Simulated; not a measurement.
# Collinear magnetic orders of GdSi2Ni2, part 2 of 2

Aim: find out whether GdSi2Ni2 carries moments, and which collinear order costs least.

Plane-wave spin-polarised DFT; first run at PBE with U = 6 eV on Gd f; each input names its own settings.

So far, largest site moment (μB): 7.08 in steps 2, 3 and 4.

In doubt: couplings from runs with rigid moments are approximate, which bears on exchange couplings and what follows from them.

## Step 5: Run 4 (antiferro q=(0,0,1/2) +−+−+−)

Level of this step: PBE with U = 6 eV on Gd f; plane-wave spin-polarised DFT, collinear, PAW, self-consistent single point; PAW set soft_1.

The cell is doubled to 10 atoms to hold this order.

The input, input.yaml:

```yaml
crystal:
  lattice:
    - [-1.98451764, 1.98451764, 4.7653204]
    - [1.98451764, -1.98451764, 4.7653204]
    - [3.96903528, 3.96903528, -9.5306408]
  atoms:
    - { symbol: Gd, position: [0.0, 0.0, 0.0], spin: 7.0 }
    - { symbol: Gd, position: [0.0, 0.0, 0.5], spin: -7.0 }
    - { symbol: Si, position: [0.62875996, 0.62875996, 0.0] }
    - { symbol: Si, position: [0.62875996, 0.62875996, 0.5] }
    - { symbol: Si, position: [0.37124004, 0.37124004, 0.0] }
    - { symbol: Si, position: [0.37124004, 0.37124004, 0.5] }
    - { symbol: Ni, position: [0.25, 0.75, 0.25], spin: 1.0 }
    - { symbol: Ni, position: [0.25, 0.75, 0.75], spin: -1.0 }
    - { symbol: Ni, position: [0.75, 0.25, 0.25], spin: 1.0 }
    - { symbol: Ni, position: [0.75, 0.25, 0.75], spin: -1.0 }
magnetization:
  spin_polarized: true
kpoints:
  mp_grid: { grid: [12, 12, 6] }
hamiltonian:
  xc: pbe
  hubbard:
    sites: [{ species: Gd, l: f, u_eff: 6.0 }]
    projectors: ortho-atomic
  pseudopotentials: { kind: paw, paw: { folder: soft_1 } }
scf:
  occupations: { method: fermi_dirac, width: 0.05 }
  lower_state_search: "off"
checkpoint:
  write: ground.run
  compress: false
  write_wavefunctions: false
  write_every: 100000
```

The run is started by

```sh
dft run input.yaml --threads 4 --pin off --max-ram 8192MiB --backend cpu --events-out ev --progress --plain --runs-dir out
```

Numbers of over 12 decimals in the logs are rounded to 6 here.

The program printed:

```text
[...]
Crystal: 10 atoms, lattice volume = 150.138 Å³
Basis set: ecut = 420 eV, 2933 PW (Γ)
Bands: 86, of which v1, the nominal top of the filled ones, is band 62 counted from 1 (61 counted from 0)
Symmetry: 4 space group operations
[...]
k-points: 154 of 864 (time reversal used)
[...]
Starting moments: Σ|m| = 18 μB on 6 of 10 sites
[...]
Free energy (F): -44575.497538 eV
[...]
Internal energy: -44575.441852 eV  (E = F + TS)
E sigma→0 (E₀):  -44575.469695 eV
Entropy (-TS):   -0.055686 eV (-5.569 meV/atom)
Fermi energy:    14.438242 eV
[...]
Occupation matrices written to <dir>
[key lines of the parts left out:]
SCF converged after 19 iterations
Magnetization: -0.0000 μB (62.0000 up, 62.0000 down)
```

The job ended after 3.5 min (4 threads of Arm Neoverse V2, shared host; peak memory 3.2 GiB).

The run ends antiferromagnetic, with moments up to 7.08 μB; some typed moments fell under 0.15 μB, 0.635 meV an atom below the first run in free energy.

## Step 6: Start 5: antiferro q=(1/2,1/2,1/2) +−+−−+

This order needs a doubled cell of 10 atoms.

This run holds the same structure in another cell (a 5.530 → 11.061 Å, b 5.530 → 9.531 Å, c 11.061 → 3.969 Å, α 137.9 → 90.0°, β 137.9 → 69.0°, γ 61.0 → 30.5°).

input.yaml, the sections that differ from step 5:

```yaml
crystal:
  lattice:
    - [-3.96903528, 3.96903528, 9.5306408]
    - [0.0, 0.0, 9.5306408]
    - [0.0, 3.96903528, 0.0]
  atoms:
    - { symbol: Gd, position: [0.0, 0.0, 0.0], spin: 7.0 }
    - { symbol: Gd, position: [0.5, 0.0, 0.0], spin: -7.0 }
    - { symbol: Si, position: [0.0, 0.62875996, 0.0] }
    - { symbol: Si, position: [0.5, 0.62875996, 0.0] }
    - { symbol: Si, position: [0.0, 0.37124004, 0.0] }
    - { symbol: Si, position: [0.5, 0.37124004, 0.0] }
    - { symbol: Ni, position: [0.5, 0.75, 0.5], spin: 1.0 }
    - { symbol: Ni, position: [0.0, 0.75, 0.5], spin: -1.0 }
    - { symbol: Ni, position: [0.0, 0.25, 0.5], spin: -1.0 }
    - { symbol: Ni, position: [0.5, 0.25, 0.5], spin: 1.0 }
kpoints:
  mp_grid: { grid: [6, 12, 12] }
# magnetization, hamiltonian, scf, checkpoint: as in step 5
```

The program printed:

```text
[...]
Free energy (F): -44575.498477 eV
[...]
Internal energy: -44575.441958 eV  (E = F + TS)
E sigma→0 (E₀):  -44575.470217 eV
Entropy (-TS):   -0.056518 eV (-5.652 meV/atom)
Fermi energy:    14.438676 eV
[...]
Occupation matrices written to <dir>
[key lines of the parts left out:]
SCF converged after 20 iterations
Magnetization: -0.0000 μB (62.0000 up, 62.0000 down)
```

Elapsed: 3.3 min, on 4 threads; peak memory 3.4 GiB; 13 min of CPU time.

The run ends antiferromagnetic, with moments up to 7.09 μB; some typed moments fell under 0.15 μB, 0.729 meV an atom below the first run in free energy.

## Step 7: Start 6: antiferro q=(0,1/2,0) +−−++−

The cell is doubled to 10 atoms to hold this order.

input.yaml, the sections that differ from step 6:

```yaml
crystal:
  lattice:
    - [-1.98451764, 1.98451764, 4.7653204]
    - [3.96903528, -3.96903528, 9.5306408]
    - [1.98451764, 1.98451764, -4.7653204]
  atoms:
    - { symbol: Gd, position: [0.0, 0.0, 0.0], spin: 7.0 }
    - { symbol: Gd, position: [0.0, 0.5, 0.0], spin: -7.0 }
    - { symbol: Si, position: [0.62875996, 0.31437998, 0.0] }
    - { symbol: Si, position: [0.62875996, 0.81437998, 0.0] }
    - { symbol: Si, position: [0.37124004, 0.18562002, 0.0] }
    - { symbol: Si, position: [0.37124004, 0.68562002, 0.0] }
    - { symbol: Ni, position: [0.25, 0.375, 0.5], spin: -1.0 }
    - { symbol: Ni, position: [0.25, 0.875, 0.5], spin: 1.0 }
    - { symbol: Ni, position: [0.75, 0.125, 0.5], spin: 1.0 }
    - { symbol: Ni, position: [0.75, 0.625, 0.5], spin: -1.0 }
kpoints:
  mp_grid: { grid: [12, 6, 12] }
# magnetization, hamiltonian, scf, checkpoint: as in step 6
```

The program printed:

```text
[...]
Crystal: 10 atoms, lattice volume = 150.138 Å³
Basis set: ecut = 420 eV, 2933 PW (Γ)
Bands: 86, of which v1, the nominal top of the filled ones, is band 62 counted from 1 (61 counted from 0)
Symmetry: 4 space group operations
[...]
k-points: 242 of 864
[...]
Starting moments: Σ|m| = 18 μB on 6 of 10 sites
[...]
Free energy (F): -44575.494913 eV
[...]
Internal energy: -44575.439831 eV  (E = F + TS)
E sigma→0 (E₀):  -44575.467372 eV
Entropy (-TS):   -0.055082 eV (-5.508 meV/atom)
Fermi energy:    14.432781 eV
[...]
Occupation matrices written to <dir>
[key lines of the parts left out:]
SCF converged after 19 iterations
Magnetization: -0.0000 μB (62.0000 up, 62.0000 down)
```

It took 4.1 min on 4 threads; peak memory 4.6 GiB.

The run ends antiferromagnetic, with moments up to 7.08 μB; some typed moments fell under 0.15 μB, 0.372 meV an atom below the first run in free energy.

## Step 8: Ranking

Lowest of the starts tried; no proof of the ground state; magnetic atoms are those with over 0.25 μB in the lowest state with moments; «order kept» is no where a typed moment turned over or fell under 0.15 μB. Ranking, by row:

```csv
typed order,final state,order kept,energy over the lowest (meV an atom),energy (meV a magnetic atom),largest moment (μB),net moment (μB a cell),atoms
"antiferro q=(1/2,1/2,1/2) +-+--+",antiferromagnetic,no,0,0,7.086,0,10
"antiferro q=(0,0,1/2) +-+-+-",antiferromagnetic,no,0.094,0.469,7.084,0,10
"antiferro q=(0,0,1/2) +-+--+",antiferromagnetic,no,0.094,0.469,7.084,0,10
"antiferro q=(0,1/2,0) +--++-",antiferromagnetic,no,0.356,1.782,7.079,0,10
"antiferro q=(0,1/2,0) +-+--+",antiferromagnetic,no,0.356,1.782,7.079,0,10
ferro +++,ferromagnetic,no,0.729,3.643,7.076,7.269,5
```

## Step 9: Results

```yaml
lowest_state_found: antiferromagnetic (typed antiferro q=(1/2,1/2,1/2) +−+−−+)
largest_site_moment_in_that_state: 7.09 μB
net_moment_a_cell_in_that_state: 0 μB
next_state: antiferromagnetic, 0.469 meV a magnetic atom higher
```

Of the runs that finished, the antiferromagnetic state from the start «antiferro q=(1/2,1/2,1/2) +−+−−+» lies lowest, with moments up to 7.09 μB, 0.47 meV a magnetic atom below the next, another antiferromagnetic state. The two lowest states lie so close that the mesh, the functional or spin–orbit coupling could swap them. A coupling run on the lowest state with moments reads a negative rotation (-0.47 meV a cell at q = (0.00, 0.08, 0.00) of its cell, a point of a coarse mesh), so another order, collinear or not, may lie lower; for orders in the ranking the self-consistent energies outweigh this reading. These are free energies at a smearing of 0.05 eV; extrapolated to zero width the step to the next state is 0.261 meV a magnetic atom.

**Limits.** Only free energies at a smearing of 0.05 eV are compared; with states at the Fermi level the differences shift at zero width. Only 4 distinct end states were reached, which is no proof of the ground state: further patterns and wavevectors are not in the ranking. The cell is a computed entry of a database, at its computed volume; whether it is the phase that this substance takes at low temperature was not checked, so the results belong to this structure alone. The program's own search for lower states was off in the run that this rests on. The 4f shell is half filled, so it carries no orbital moment to first order.

[Logs and program files are shortened in this print: banners, set-up blocks, solver, clock and traceback lines can be left out without a mark of their own.]

[Logs are printed without paths, hosts, clocks, repeated set-up lines and the standing remarks that a program may print on its own settings, such as how far it seeks lower states.]

[Hosts, paths, dates, database ids (printed as entryN), source tags and the programs' standing remarks are cut or masked in the printed files.]

[Where a cell is said to come from a database of computed structures, the database is the Materials Project.]
